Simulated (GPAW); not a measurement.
YB2 (P6/mmm), B K edge of atom 2, with 3 B at 1.91 Å (trigonal planar, site symmetry -6m2). Method: GPAW, LDA, excited-electron core hole (neutral cell), 24-atom cell with 6.6 Å between holes, 6×6×4 k points, dipole transitions, Gaussian full width 0.9 eV up to 4 eV, rising linearly to 3.5 eV at 25 eV.

```xyz
3
Lattice="3.3042 0.0000 0.0000 -1.6521 2.8615 0.0000 0.0000 0.0000 3.8465" Properties=species:S:1:pos:R:3 pbc="T T T"
Y     0.0000    0.0000    0.0000
B     1.6521    0.9538    1.9232
B     0.0000    1.9077    1.9232
```

Energy from the lowest empty level; a common scale on which the isotropic spectrum has a mean of 1 over the first 20 eV.

| E (eV) | curve 1 | curve 2 |
| --- | --- | --- |
| -2.0 | 0.00 | 0.00 |
| -1.5 | 0.00 | 0.00 |
| -1.0 | 0.00 | 0.00 |
| -0.5 | 0.06 | 0.03 |
| 0.0 | 0.25 | 0.13 |
| 0.5 | 0.37 | 0.17 |
| 1.0 | 0.38 | 0.16 |
| 1.5 | 0.56 | 0.17 |
| 2.0 | 1.12 | 0.39 |
| 2.5 | 1.34 | 0.72 |
| 3.0 | 1.10 | 0.95 |
| 3.5 | 0.79 | 1.03 |
| 4.0 | 0.78 | 1.15 |
| 4.5 | 1.04 | 1.32 |
| 5.0 | 1.42 | 1.48 |
| 5.5 | 1.78 | 1.54 |
| 6.0 | 2.21 | 1.62 |
| 6.5 | 2.69 | 1.78 |
| 7.0 | 2.55 | 1.85 |
| 7.5 | 1.90 | 1.78 |
| 8.0 | 1.44 | 1.80 |
| 8.5 | 1.21 | 1.97 |
| 9.0 | 0.99 | 2.09 |
| 9.5 | 0.81 | 2.11 |
| 10.0 | 0.79 | 2.11 |
| 10.5 | 0.85 | 2.04 |
| 11.0 | 0.85 | 1.78 |
| 11.5 | 0.78 | 1.39 |
| 12.0 | 0.68 | 1.07 |
| 12.5 | 0.56 | 0.93 |
| 13.0 | 0.45 | 0.95 |
| 13.5 | 0.37 | 1.02 |
| 14.0 | 0.34 | 1.03 |
| 14.5 | 0.36 | 0.94 |
| 15.0 | 0.39 | 0.78 |
| 15.5 | 0.44 | 0.63 |
| 16.0 | 0.47 | 0.51 |
| 16.5 | 0.50 | 0.42 |
| 17.0 | 0.53 | 0.36 |
| 17.5 | 0.56 | 0.31 |
| 18.0 | 0.59 | 0.28 |
| 18.5 | 0.62 | 0.25 |
| 19.0 | 0.65 | 0.25 |
| 19.5 | 0.67 | 0.26 |
| 20.0 | 0.70 | 0.29 |
| 20.5 | 0.74 | 0.33 |
| 21.0 | 0.79 | 0.39 |
| 21.5 | 0.85 | 0.47 |
| 22.0 | 0.90 | 0.54 |
| 22.5 | 0.93 | 0.60 |
| 23.0 | 0.94 | 0.65 |
| 23.5 | 0.92 | 0.66 |
| 24.0 | 0.87 | 0.66 |
| 24.5 | 0.81 | 0.64 |
| 25.0 | 0.73 | 0.60 |
| 25.5 | 0.65 | 0.56 |
| 26.0 | 0.57 | 0.52 |
| 26.5 | 0.50 | 0.49 |
| 27.0 | 0.45 | 0.48 |
| 27.5 | 0.42 | 0.48 |
| 28.0 | 0.41 | 0.49 |
| 28.5 | 0.42 | 0.50 |
| 29.0 | 0.46 | 0.51 |
| 29.5 | 0.50 | 0.49 |
| 30.0 | 0.55 | 0.47 |
| 30.5 | 0.60 | 0.43 |
| 31.0 | 0.63 | 0.41 |
| 31.5 | 0.63 | 0.39 |
| 32.0 | 0.63 | 0.40 |

Q: The curves are for the electric vector along different Cartesian axes of the cell as given, averaged over the symmetry-equivalent atoms. Which is which?

Curve 1: along z (c), main maxima 2.4 eV (1.34), 6.7 eV (2.74) and 22.8 eV (0.94). Curve 2: along x (⊥ c) (the other in-plane axis gives the same curve within 3 %), main maxima 6.9 eV (1.85), 9.3 eV (2.11) and 13.8 eV (1.03). A K edge sees empty p states on the absorber. Each direction probes the empty orbitals that point along it. The structure is a published determination, not relaxed.

Measured cost of the runs behind these results (GPAW, LDA, YB2, cutoff 430 eV), all on 4 MPI ranks of Arm Neoverse V2, shared host:

| run | atoms | k-mesh | spectrum's k-mesh | empty bands | core hole | wall time |
| --- | --- | --- | --- | --- | --- | --- |
| SCF | 3 | 9×9×7 | – | – | – | 4 s |
| core-level spectrum | 24 | 5×5×3 | 6×6×4 | 216 | XCH | 22 min |

[Banner, clock and machine lines of the logs are left out without a mark of their own.]

[Logs are printed without paths, hosts, clocks, repeated set-up lines and the standing remarks that a program may print on its own settings, such as how far it seeks lower states.]

[Hosts, paths, dates, database ids (printed as entryN), source tags and the programs' standing remarks are cut or masked in the printed files.]

[Lists of maxima count a maximum above −3 eV only where it reaches 4 % of the highest in the window and stands out from its surroundings by 2 % of it (1.5 % where it reaches 55 %); shoulders and weaker maxima are passed over, and of the rest the first, up to two pre-edge ones and the few strongest are named.]
